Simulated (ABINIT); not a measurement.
Two runs on ZrO2 (Fm-3m).

The database entry behind the starting cell differs from later determinations by our own check (about 0.5 % short), so it need not match the best structure at ambient conditions.

```xyz
3
Lattice="0.0000 2.5350 2.5350 2.5350 0.0000 2.5350 2.5350 2.5350 0.0000" Properties=species:S:1:pos:R:3 pbc="T T T"
Zr    0.0000    0.0000    0.0000
O     1.2675    1.2675    1.2675
O     3.8025    3.8025    3.8025
```

The cell and positions come from the Crystallography Open Database and are kept as given unless a step says otherwise. This is not the form that ZrO2 usually takes at ambient conditions.

The first (ABINIT, one-shot SEX on PBE, norm-conserving files, 4×4×4 mesh, 46 bands, screening to 122.5 eV, static) moved the gap on the mesh from 3.40 eV to 2.74 eV.

**Question.** What gap does the second give (ABINIT, one-shot COHSEX on PBE, norm-conserving files, 4×4×4 mesh, 46 bands, screening to 122.5 eV, static)?

5.34 eV, that is +2.60 eV from the first. The static limit lacks the factor Z and usually overshoots.

In the one-shot COHSEX run levels were corrected at 2 k points alone, so a gap called «on the mesh» is the least over those, and an edge elsewhere would be missed.

The 4×4×4 mesh is coarse for this cell, which bears on the long-range parts of exchange and screening.

Wall times in the study that this comes from, which may hold more runs than are used here (ABINIT, PBE, ZrO2, 3 atoms, k-mesh 4×4×4, cutoff 36 Ha), all on 1 thread of Arm Neoverse V2, shared host:

| run | bands | screening cutoff | frequencies | wall time |
| --- | --- | --- | --- | --- |
| states at fixed density | 50 | – | – | 15 s |
| screening | 46 | 4.5 Ha | plasmon pole | 15 s |
| one-shot SEX self-energy | 46 | 4.5 Ha | – | 2.7 s |
| one-shot COHSEX self-energy | 46 | 4.5 Ha | – | 2.7 s |

Each time is that of one step. Some steps read the files of earlier runs, which need not all be listed here.

[Paths, hosts, dates, memory and timing lines, banners, echoed tables and standing remarks are left out of the program output.]

[Logs are printed without paths, hosts, clocks, repeated set-up lines and the standing remarks that a program may print on its own settings, such as how far it seeks lower states.]

[Runs of the session that timed out or met a known fault of the program may be left out.]

[Hosts, paths, dates, database ids (printed as entryN), source tags and the programs' standing remarks are cut or masked in the printed files.]

[G0W0 gaps are taken among the corrected bands and points alone; a level outside them can change the order at an edge.]

[Where the unnamed code stands beside ABINIT at settings called matched, ABINIT's density can come from a denser mesh and the files from another edition; pairs whose starting gaps differed by over 0.03 eV were left out, so agreement reads better than it is.]
